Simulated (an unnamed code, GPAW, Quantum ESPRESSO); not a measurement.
# Simulated XPS, UPS and emission spectra of CsSnBr3, part 10 of 11

Wanted: projected DOS of CsSnBr3, weighted into photoemission and X-ray emission spectra, at several levels of theory.

unnamed code, Quantum ESPRESSO 7.5 and GPAW 26.7.0; DFT, PBEsol, plane-wave PAW, default files, scalar-relativistic (the session's first sound run).

So far. Step 7 (Quantum ESPRESSO: self-consistent run): At this level the gap is 0.42 eV on the k-mesh of the self-consistent run, which can miss the band edges. Step 10 (Quantum ESPRESSO: bands): On this path the gap is direct, 0.42 eV, with the valence top at R and the conduction bottom at R.

### Step 12. GPAW with atomic orbitals

This step: DFT, PBEsol, PAW datasets of GPAW, numerical atomic orbitals (LCAO), scalar-relativistic (GPAW 26.7.0).

An atomic-orbital basis pays off in large cells; this run shows what it costs in accuracy.

Contents of run.py:

```python
import json
import numpy as np
from ase import Atoms
from ase.parallel import paropen
from gpaw import GPAW, PW, FermiDirac, Mixer, MixerDif, setup_paths

setup_paths.insert(0, '.')
atoms = Atoms(['Cs', 'Sn', 'Br', 'Br', 'Br'],
              cell=[[5.839006, 0.0, 0.0], [0.0, 5.839006, 0.0], [0.0, 0.0, 5.839006]],
              scaled_positions=[[0.0, 0.0, 0.0], [0.5, 0.5, 0.5], [0.0, 0.5, 0.5], [0.5, 0.5, 0.0], [0.5, 0.0, 0.5]],
              pbc=(True, True, True))
params = dict(mode='lcao',
              xc='PBEsol',
              kpts={'size': (4, 4, 4), 'gamma': True},
              occupations=FermiDirac(0.02),
              nbands=-14,
              maxiter=200,
              txt='gs.txt',
              basis='dzp',
              h=0.2)
atoms.calc = calc = GPAW(**params)
atoms.get_potential_energy()
ef = calc.get_fermi_level()
nk, ns = len(calc.get_ibz_k_points()), calc.get_number_of_spins()
out = dict(free=atoms.get_potential_energy(force_consistent=True), ef=ef, nel=calc.get_number_of_electrons(), cell=atoms.cell[:], frac=atoms.get_scaled_positions(wrap=False),
           eig=[[calc.get_eigenvalues(k, s) for k in range(nk)] for s in range(ns)], forces=atoms.get_forces(apply_constraint=False))
dense = calc.fixed_density(kpts={'size': (6, 6, 6), 'gamma': True}, txt='dos.txt')
out['eig_dense'] = [[dense.get_eigenvalues(k, s) for k in range(len(dense.get_ibz_k_points()))] for s in range(ns)]
dos = dense.dos(shift_fermi_level=False)
e = ef + np.arange(-36, 12, 0.05)
out['e'], out['dos'] = e - ef, dos.raw_dos(e, width=0.1)
kpts = [[0.0, 0.0, 0.0], [0.0, 0.033333, 0.0], [0.0, 0.066667, 0.0], [0.0, 0.1, 0.0], ..., [0.5, 0.5, 0.0]]  # list cut here
bands = calc.fixed_density(kpts=kpts, symmetry='off', txt='bands.txt')
out['band_e'] = [[bands.get_eigenvalues(k, s) for k in range(len(kpts))] for s in range(ns)]
with paropen('out.json', 'w') as f:
    json.dump(out, f, default=lambda a: a.tolist())
```

Launch:

```
$ gpaw-setup -f PBEsol Cs > setup.log
$ gpaw-setup -f PBEsol Sn > setup.log
$ gpaw-setup -f PBEsol Br > setup.log
$ OMP_NUM_THREADS=1 mpirun -n 4 gpaw python run.py > run.log
```

Numbers of over 12 decimals in the logs are rounded to 6 here.

The program printed:

```text
__  _  _
 | _ |_)|_||  |
 |__||  | ||/\| - 26.7.0

units:  Angstrom and eV
cores:  4
OpenMP: True

Versions:

Paths:

Git-hashes:

OMP_NUM_THREADS: 1

Environment variables:
  GPAW_CPUPY:          False
  GPAW_DEBUG:          False
  GPAW_MPI_BACKEND:    cgpaw
  GPAW_MPI_OPTIONS:    None
  GPAW_NO_C_EXTENSION: False
  GPAW_NO_GPU_MPI:     False
  GPAW_TRACE:          False
  GPAW_USE_GPUS:       False

Input parameters:
  mode=LCAO(),
  basis={'default': 'dzp'},
  h=0.2,
  kpts=MonkhorstPack(size=(4, 4, 4), gamma=True),
  maxiter=200,
  nbands=-14,
  occupations=Occupations(name='fermi-dirac', width=0.02, fixmagmom=False),
  xc=XC(name='PBEsol')
     .-------------.
    /|             |
   / |             |
  /  |             |
 *   |             |
 |   |             |
 | Br|    Sn       |
 |   .-------------.
 |  /   Br        /
 | /      Br     /
 |/             /
 Cs------------*

Atoms  # Å, Bohr magnetons
|   | symbol |        x |        y |        z |    initial magnetic moments |
|---|--------|----------|----------|----------|-----------------------------|
| 0 |     Cs | 0.000000 | 0.000000 | 0.000000 | ( 0.0000,  0.0000,  0.0000) |
| 1 |     Sn | 2.919503 | 2.919503 | 2.919503 | ( 0.0000,  0.0000,  0.0000) |
| 2 |     Br | 0.000000 | 2.919503 | 2.919503 | ( 0.0000,  0.0000,  0.0000) |
| 3 |     Br | 2.919503 | 2.919503 | 0.000000 | ( 0.0000,  0.0000,  0.0000) |
| 4 |     Br | 2.919503 | 0.000000 | 2.919503 | ( 0.0000,  0.0000,  0.0000) |

Unit cell  # Å
| periodic |        x |        y |        z |  lengths |    angles |
|----------|----------|----------|----------|----------|-----------|
|      yes | 5.839006 | 0.000000 | 0.000000 | 5.839006 | 90.000000 |
|      yes | 0.000000 | 5.839006 | 0.000000 | 5.839006 | 90.000000 |
|      yes | 0.000000 | 0.000000 | 5.839006 | 5.839006 | 90.000000 |

Number of symmetries: 48
Symmetry operations  # r_c * U_cc + t_c -> r_c
|    | kind |            matrix            |
|----|------|------------------------------|
|  0 |  E   |  1, 0, 0,  0, 1, 0,  0, 0, 1 |
|  1 |  σ   |  1, 0, 0,  0, 1, 0,  0, 0,-1 |
|  2 |  σ   |  1, 0, 0,  0, 0, 1,  0, 1, 0 |
|  3 |  C4  |  1, 0, 0,  0, 0, 1,  0,-1, 0 |
|  4 |  C4  |  1, 0, 0,  0, 0,-1,  0, 1, 0 |
|  5 |  σ   |  1, 0, 0,  0, 0,-1,  0,-1, 0 |
|  6 |  σ   |  1, 0, 0,  0,-1, 0,  0, 0, 1 |
|  7 |  C2  |  1, 0, 0,  0,-1, 0,  0, 0,-1 |
|  8 |  σ   |  0, 1, 0,  1, 0, 0,  0, 0, 1 |
|  9 |  C2  |  0, 1, 0,  1, 0, 0,  0, 0,-1 |
| 10 |  C3  |  0, 1, 0,  0, 0, 1,  1, 0, 0 |
| 11 |  S6  |  0, 1, 0,  0, 0, 1, -1, 0, 0 |
| 12 |  S6  |  0, 1, 0,  0, 0,-1,  1, 0, 0 |
| 13 |  C3  |  0, 1, 0,  0, 0,-1, -1, 0, 0 |
| 14 |  C4  |  0, 1, 0, -1, 0, 0,  0, 0, 1 |
| 15 |  S4  |  0, 1, 0, -1, 0, 0,  0, 0,-1 |
| 16 |  C3  |  0, 0, 1,  1, 0, 0,  0, 1, 0 |
| 17 |  S6  |  0, 0, 1,  1, 0, 0,  0,-1, 0 |
| 18 |  σ   |  0, 0, 1,  0, 1, 0,  1, 0, 0 |
| 19 |  C4  |  0, 0, 1,  0, 1, 0, -1, 0, 0 |
| 20 |  C2  |  0, 0, 1,  0,-1, 0,  1, 0, 0 |
| 21 |  S4  |  0, 0, 1,  0,-1, 0, -1, 0, 0 |
| 22 |  S6  |  0, 0, 1, -1, 0, 0,  0, 1, 0 |
| 23 |  C3  |  0, 0, 1, -1, 0, 0,  0,-1, 0 |
| 24 |  S6  |  0, 0,-1,  1, 0, 0,  0, 1, 0 |
| 25 |  C3  |  0, 0,-1,  1, 0, 0,  0,-1, 0 |
| 26 |  C4  |  0, 0,-1,  0, 1, 0,  1, 0, 0 |
| 27 |  σ   |  0, 0,-1,  0, 1, 0, -1, 0, 0 |
| 28 |  S4  |  0, 0,-1,  0,-1, 0,  1, 0, 0 |
| 29 |  C2  |  0, 0,-1,  0,-1, 0, -1, 0, 0 |
| 30 |  C3  |  0, 0,-1, -1, 0, 0,  0, 1, 0 |
| 31 |  S6  |  0, 0,-1, -1, 0, 0,  0,-1, 0 |
| 32 |  C4  |  0,-1, 0,  1, 0, 0,  0, 0, 1 |
| 33 |  S4  |  0,-1, 0,  1, 0, 0,  0, 0,-1 |
| 34 |  S6  |  0,-1, 0,  0, 0, 1,  1, 0, 0 |
| 35 |  C3  |  0,-1, 0,  0, 0, 1, -1, 0, 0 |
| 36 |  C3  |  0,-1, 0,  0, 0,-1,  1, 0, 0 |
| 37 |  S6  |  0,-1, 0,  0, 0,-1, -1, 0, 0 |
| 38 |  σ   |  0,-1, 0, -1, 0, 0,  0, 0, 1 |
| 39 |  C2  |  0,-1, 0, -1, 0, 0,  0, 0,-1 |
| 40 |  σ   | -1, 0, 0,  0, 1, 0,  0, 0, 1 |
| 41 |  C2  | -1, 0, 0,  0, 1, 0,  0, 0,-1 |
| 42 |  C2  | -1, 0, 0,  0, 0, 1,  0, 1, 0 |
| 43 |  S4  | -1, 0, 0,  0, 0, 1,  0,-1, 0 |
| 44 |  S4  | -1, 0, 0,  0, 0,-1,  0, 1, 0 |
| 45 |  C2  | -1, 0, 0,  0, 0,-1,  0,-1, 0 |
| 46 |  C2  | -1, 0, 0,  0,-1, 0,  0, 0, 1 |
| 47 |  i   | -1, 0, 0,  0,-1, 0,  0, 0,-1 |

BZ-sampling:
  Number of BZ points: 64
  Number of IBZ points: 10

  Monkhorst-Pack size: [4, 4, 4]
  Monkhorst-Pack shift: [0.125, 0.125, 0.125]

K-points  # in reciprocal-cell coordinates
|   |                                coordinates |     weight |
|---|--------------------------------------------|------------|
| 0 | (  0.00000000,   0.00000000,   0.00000000) | 0.01562500 |
| 1 | (  0.25000000,   0.00000000,   0.00000000) | 0.09375000 |
| 2 | (  0.25000000,   0.25000000,   0.00000000) | 0.18750000 |
| 3 | (  0.25000000,   0.25000000,   0.25000000) | 0.12500000 |
| 4 | (  0.50000000,   0.00000000,   0.00000000) | 0.04687500 |
| 5 | (  0.50000000,   0.25000000,   0.00000000) | 0.18750000 |
| 6 | (  0.50000000,   0.25000000,   0.25000000) | 0.18750000 |
| 7 | (  0.50000000,   0.50000000,   0.00000000) | 0.04687500 |
| 8 | (  0.50000000,   0.50000000,   0.25000000) | 0.09375000 |
| 9 | (  0.50000000,   0.50000000,   0.50000000) | 0.01562500 |

basis functions: 91
Spin-components: 1 (collinear spins)
Bands:           36
Projectors:      26
Spin-degeneracy: 2
Datatype:        <class 'complex'>

  Storage: CPU
  Wave functions: 524_160 bytes (131_040 per core)

Parallelization:
  kpt:    2
  domain: 2
  band:   1

Density:
  Valence electrons: 44.0
  Components: 1
  Grid points: [28 28 28]
  Charge: 0.0  # |e|

Potential:
  Grid points: [28 28 28]

species:
  Cs:
    name:    Caesium
    Z:       55.0
    valence: 9
    core:    46
    charge:  0.0  # [|e|]
    compensation charges:
      type: gauss
      rc: 0.33  # [Å]
      lmax: 2
    cutoffs:
      filter: 2.06  # [Å]
      core: 2.51  # [Å]
    projectors
    | kind |    occ | energy [eV] | rcut [Å] |
    |------|--------|-------------|----------|
    |   5s |  2.000 |     -26.762 |    1.164 |
    |   6s |  1.000 |      -2.083 |    1.164 |
    |   5p |  6.000 |     -13.550 |    1.058 |
    |    p |        |      13.661 |    1.058 |
    |    d |        |       0.000 |    1.058 |

    LCAO basis set for Cs:
      Name: dzp
      File: Cs.dzp.basis.gz
      Number of radial functions: 11
      Number of spherical harmonics: 29
        l=0, rc=5.2188 Bohr: 5s-sz confined orbital
        l=0, rc=14.1406 Bohr: 6s-sz confined orbital
        l=1, rc=6.3281 Bohr: 5p-sz confined orbital
        l=1, rc=16.0000 Bohr: 6p-sz confined orbital
        l=2, rc=16.0000 Bohr: 5d-sz confined orbital
        l=0, rc=2.8750 Bohr: 5s-dz split-valence wave
[...]
| 5 | (  0.50000000,   0.25000000,   0.00000000) | 0.18750000 |
| 6 | (  0.50000000,   0.25000000,   0.25000000) | 0.18750000 |
| 7 | (  0.50000000,   0.50000000,   0.00000000) | 0.04687500 |
| 8 | (  0.50000000,   0.50000000,   0.25000000) | 0.09375000 |
| 9 | (  0.50000000,   0.50000000,   0.50000000) | 0.01562500 |

basis functions: 91
Spin-components: 1 (collinear spins)
Bands:           36
Projectors:      26
Spin-degeneracy: 2
Datatype:        <class 'complex'>

  Storage: CPU
  Wave functions: 524_160 bytes (131_040 per core)

Parallelization:
  kpt:    2
  domain: 2
  band:   1

Density:
  Valence electrons: 44.0
  Components: 1
  Grid points: [28 28 28]
  Charge: 0.0  # |e|

Potential:
  Grid points: [28 28 28]

species:
  Cs:
    name:    Caesium
    Z:       55.0
    valence: 9
    core:    46
    charge:  0.0  # [|e|]
    compensation charges:
      type: gauss
      rc: 0.33  # [Å]
      lmax: 2
    cutoffs:
      filter: 2.06  # [Å]
      core: 2.51  # [Å]
    projectors
    | kind |    occ | energy [eV] | rcut [Å] |
    |------|--------|-------------|----------|
    |   5s |  2.000 |     -26.762 |    1.164 |
    |   6s |  1.000 |      -2.083 |    1.164 |
    |   5p |  6.000 |     -13.550 |    1.058 |
    |    p |        |      13.661 |    1.058 |
    |    d |        |       0.000 |    1.058 |

    LCAO basis set for Cs:
      Name: dzp
      File: Cs.dzp.basis.gz
      Number of radial functions: 11
      Number of spherical harmonics: 29
        l=0, rc=5.2188 Bohr: 5s-sz confined orbital
        l=0, rc=14.1406 Bohr: 6s-sz confined orbital
        l=1, rc=6.3281 Bohr: 5p-sz confined orbital
        l=1, rc=16.0000 Bohr: 6p-sz confined orbital
        l=2, rc=16.0000 Bohr: 5d-sz confined orbital
        l=0, rc=2.8750 Bohr: 5s-dz split-valence wave
        l=0, rc=8.8906 Bohr: 6s-dz split-valence wave
        l=1, rc=3.6406 Bohr: 5p-dz split-valence wave
        l=1, rc=10.6875 Bohr: 6p-dz split-valence wave
        l=2, rc=9.8281 Bohr: 5d-dz split-valence wave
        l=1, rc=14.1406 Bohr: p-type Gaussian polarization
      Number of RI-basis functions 0

  Sn:
    name:    Tin
    Z:       50.0
    valence: 14
    core:    36
    charge:  0.0  # [|e|]
    compensation charges:
      type: gauss
      rc: 0.38  # [Å]
      lmax: 2
    cutoffs:
      filter: 2.23  # [Å]
      core: 2.35  # [Å]
    projectors
    | kind |    occ | energy [eV] | rcut [Å] |
    |------|--------|-------------|----------|
    |   5s |  2.000 |     -10.584 |    1.201 |
    |   5p |  2.000 |      -3.711 |    1.270 |
    |   4d | 10.000 |     -25.798 |    1.185 |
    |    s |        |      16.628 |    1.201 |
    |    p |        |      23.501 |    1.270 |
    |    d |        |       1.413 |    1.185 |

    LCAO basis set for Sn:
      Name: dzp
      File: Sn.dzp.basis.gz
      Number of radial functions: 7
      Number of spherical harmonics: 23
        l=0, rc=7.1250 Bohr: 5s-sz confined orbital
        l=1, rc=9.5469 Bohr: 5p-sz confined orbital
        l=2, rc=4.0625 Bohr: 4d-sz confined orbital
        l=0, rc=4.1250 Bohr: 5s-dz split-valence wave
        l=1, rc=5.6719 Bohr: 5p-dz split-valence wave
        l=2, rc=2.5938 Bohr: 4d-dz split-valence wave
        l=2, rc=9.5469 Bohr: d-type Gaussian polarization
      Number of RI-basis functions 0

  Br:
    name:    Bromine
    Z:       35.0
    valence: 7
    core:    28
    charge:  0.0  # [|e|]
    compensation charges:
      type: gauss
      rc: 0.35  # [Å]
      lmax: 2
    cutoffs:
      filter: 1.98  # [Å]
      core: 2.38  # [Å]
    projectors
    | kind |    occ | energy [eV] | rcut [Å] |
    |------|--------|-------------|----------|
    |   4s |  2.000 |     -20.120 |    1.111 |
    |   4p |  5.000 |      -7.856 |    1.111 |
    |    s |        |       7.091 |    1.111 |
    |    p |        |      19.355 |    1.111 |
    |    d |        |       0.000 |    1.111 |

    LCAO basis set for Br:
      Name: dzp
      File: Br.dzp.basis.gz
      Number of radial functions: 5
      Number of spherical harmonics: 13
        l=0, rc=5.3594 Bohr: 4s-sz confined orbital
        l=1, rc=6.8125 Bohr: 4p-sz confined orbital
        l=0, rc=2.9375 Bohr: 4s-dz split-valence wave
        l=1, rc=3.8906 Bohr: 4p-dz split-valence wave
        l=2, rc=6.8125 Bohr: d-type Gaussian polarization
      Number of RI-basis functions 0

Reference energy: -592217.042489  # eV

eigensolver:
  <gpaw.new.lcao.eigensolver.LCAOEigensolver object at 0xd58e14acce0>
density mixing:
  MSR1-Mixer
  Pratt-step length: 0.05
  Maximum mixing coefficient: 0.75
  Old densities: 10
  SVD Regularization: 0.005
  Good broyden scale: 1.0
  Trust region scale: 1.0
  Backstep threshold: 4.0
  History deletion threshold: 6.0
  Fourier metric: weight=20.0, sigma=0.015

occupation numbers:
  Fermi-Dirac:
    width: 0.0200  # eV

FastPoissonSolver using
    Stencil: 6*3+1=19 point O(h^6) finite-difference Laplacian
    FFT axes: [np.int64(0), np.int64(1), np.int64(2)]
    FST axes: []

xc functional:
  name: PBEsol with 2 nearest neighbor stencil
interpolation: tri-quintic # 5. degree polynomial

convergence criteria:
- Maximum [total energy] change in last 3 cyles: 0.0005 eV / valence electron
- Maximum integral of absolute [dens]ity change: 0.0001 electrons / valence electron
- Maximum integral of absolute [eigenst]ate change: 4e-08 eV^2 / valence electron
maximum number of iterations: 200

SCF iterations
|iter     |      energy | eigst |  dens |
|---------|-------------|-------|-------|
|iter:   1|  -16.306414 |      c|       |
|iter:   2|  -16.252053 |      c| -1.43 |
|iter:   3|  -15.963979 |      c| -1.46 |
|iter:   4|  -15.960031 |      c| -2.07 |
|iter:   5|  -15.959955c|      c| -2.59 |
|iter:   6|  -15.959981c|      c| -3.10 |
|iter:   7|  -15.959983c|      c| -3.93 |
|iter:   8|  -15.959983c|      c| -4.66c|

Converged in 8 steps
Energy contributions relative to reference atoms: (reference = -592217.042489)

Energy contributions:
  Kinetic:          29.301315
  Coulomb:         -29.404079
  Zero:              0.100531
  External:          0.000000
  Xc:              -15.957749
  Entropy:          -0.000001
  Spinorbit:         0.000000
  ----------------------------
  Free energy:     -15.959983
  Extrapolated:    -15.959983

dipole moment: (-56.059931, -56.059931, -56.059931)  # |e|*Ang

Fermi level: 3.375
Eigenvalues  # (at kpt = [0.000, 0.000, 0.000])
| band index |      eig [eV] | occ [0-2] |
|------------|---------------|-----------|
|          0 |       -18.977 |     2.000 |
|        ... |               |           |
|         14 |        -2.061 |     2.000 |
|         15 |        -2.061 |     2.000 |
|         16 |         0.325 |     2.000 |
|         17 |         0.325 |     2.000 |
|         18 |         0.325 |     2.000 |
|         19 |         0.416 |     2.000 |
|         20 |         0.416 |     2.000 |
|         21 |         0.416 |     2.000 |
|         22 |         5.416 |     0.000 |
|         23 |         6.622 |     0.000 |
|         24 |         6.622 |     0.000 |
|         25 |         7.368 |     0.000 |
|         26 |         7.368 |     0.000 |
|         27 |         7.368 |     0.000 |
|         28 |         8.058 |     0.000 |
|         29 |         8.058 |     0.000 |
|        ... |               |           |
|         35 |        12.368 |     0.000 |

Gap: 0.403 eV
Transition (v -> c):
  (s=0, k=9, n=21, [0.50, 0.50, 0.50]) -> (s=0, k=9, n=22, [0.50, 0.50, 0.50])
No difference between direct/indirect transitions

Forces  # eV/Ang
|       x |       y |       z |
|---------|---------|---------|
| 0.00000 | 0.00000 | 0.00000 |  # Cs   0
| 0.00000 | 0.00000 | 0.00000 |  # Sn   1
| 0.00000 | 0.00000 | 0.00000 |  # Br   2
| 0.00000 | 0.00000 | 0.00000 |  # Br   3
| 0.00000 | 0.00000 | 0.00000 |  # Br   4

```

This step gave:

| Item | Value |
| --- | --- |
| free energy | -15.96 eV |
| Fermi energy | 3.375 eV |
| gap on the path | 0.4025 eV |
| least direct gap on the path | 0.4025 eV |
| gap from the DOS mesh | 0.4025 eV |

The electronic bands at the labelled points (eV, zero at the valence-band maximum; v1 is the highest filled band, c1 the lowest empty one):

```
          point     v4     v3     v2     v1    c1    c2    c3    c4
              Γ  -2.86  -2.77  -2.77  -2.77  2.23  3.44  3.44  4.18
0.47 of the way  -2.93  -2.82  -2.82  -2.72  2.75  3.36  3.79  3.85
              X  -3.02  -2.87  -2.87  -1.99  1.44  3.74  4.39  4.39
0.53 of the way  -3.02  -2.95  -2.59  -1.68  1.18  2.63  4.13  4.27
              M  -3.15  -3.15  -2.40  -0.98  0.97  0.97  3.95  4.44
0.47 of the way  -2.96  -2.89  -2.63  -2.44  2.64  2.83  3.53  4.18
              Γ  -2.86  -2.77  -2.77  -2.77  2.23  3.44  3.44  4.18
0.47 of the way  -2.69  -2.69  -2.65  -2.56  2.80  2.80  2.98  3.72
              R  -2.38  -2.38  -2.38   0.00  0.40  0.40  0.40  3.76
0.47 of the way  -2.72  -2.65  -2.52  -1.48  0.89  2.21  2.52  4.14
              X  -3.02  -2.87  -2.87  -1.99  1.44  3.74  4.39  4.39
      jump to R  -2.38  -2.38  -2.38   0.00  0.40  0.40  0.40  3.76
0.53 of the way  -2.70  -2.70  -2.39  -0.83  0.72  0.72  2.52  4.35
              M  -3.15  -3.15  -2.40  -0.98  0.97  0.97  3.95  4.44
```

The DOS has structure finer than the step of the table below, so its rows give means over 0.5 eV, whole bins alone (the curve runs from -23.5 to 6.14 eV). Peaks (eV: height): -22.16: 61.9, -15.16: 16.9, -8.96: 27.4, -3.76: 10.7, -2.86: 15.5, 4.64: 9.07.

The DOS by E, zero at the valence-band maximum; means over each step:

E (eV), DOS (states/eV/cell) and a bar:
```
    -23.0        0.0 
    -22.5        2.4 ###
    -22.0       21.6 ##############################
    -21.5        0.0 
    -21.0        0.0 
    -20.5        0.0 
    -20.0        0.0 
    -19.5        0.0 
    -19.0        0.0 
    -18.5        0.0 
    -18.0        0.0 
    -17.5        0.0 
    -17.0        0.0 
    -16.5        0.0 
    -16.0        0.0 
    -15.5        4.2 ######
    -15.0        7.8 ###########
    -14.5        0.0 
    -14.0        0.0 
    -13.5        0.0 
    -13.0        0.0 
    -12.5        0.0 
    -12.0        0.0 
    -11.5        0.0 
    -11.0        0.0 
    -10.5        0.0 
    -10.0        0.0 
     -9.5        0.0 
     -9.0       11.8 ################
     -8.5        1.2 ##
     -8.0        1.6 ##
     -7.5        1.1 #
     -7.0        0.3 
     -6.5        0.0 
     -6.0        0.0 
     -5.5        0.3 
     -5.0        3.1 ####
     -4.5        2.5 ###
     -4.0        4.0 #####
     -3.5        5.9 ########
     -3.0       11.1 ###############
     -2.5        6.5 #########
     -2.0        1.2 ##
     -1.5        0.9 #
     -1.0        0.4 #
     -0.5        0.1 
      0.0        0.0 
      0.5        0.5 #
      1.0        1.2 ##
      1.5        1.1 ##
      2.0        2.8 ####
      2.5        0.6 #
      3.0        1.2 ##
      3.5        3.4 #####
      4.0        5.2 #######
      4.5        7.6 ###########
      5.0        6.0 ########
      5.5        6.0 ########
```

### Step 13. One cell, several programs

Each program ran the same cell and functional with its own potentials and basis. Levels are from each run's zero of energy. The LCAO run uses a double-zeta polarised basis, which isn't converged: its levels can miss those of plane waves by tenths of an eV or more, filled ones included.

```
            quantity  unnamed   QE  GPAW  GPAW LCAO
gap on the path (eV)    0.42  0.42  0.40       0.40
```

(Continued in part 11 of 11.)

[Logs are printed without paths, hosts, clocks, repeated set-up lines and the standing remarks that a program may print on its own settings, such as how far it seeks lower states.]

[Hosts, paths, dates, database ids (printed as entryN), source tags and the programs' standing remarks are cut or masked in the printed files.]

[Maps of the electrostatic potential energy from the unnamed code leave out the sawtooth potential of an applied field or a dipole correction, so their vacuum need not be flat; work functions include it.]

[Peak lists hold at most the 14 tallest peaks of each spectrum; further lines can be left out.]
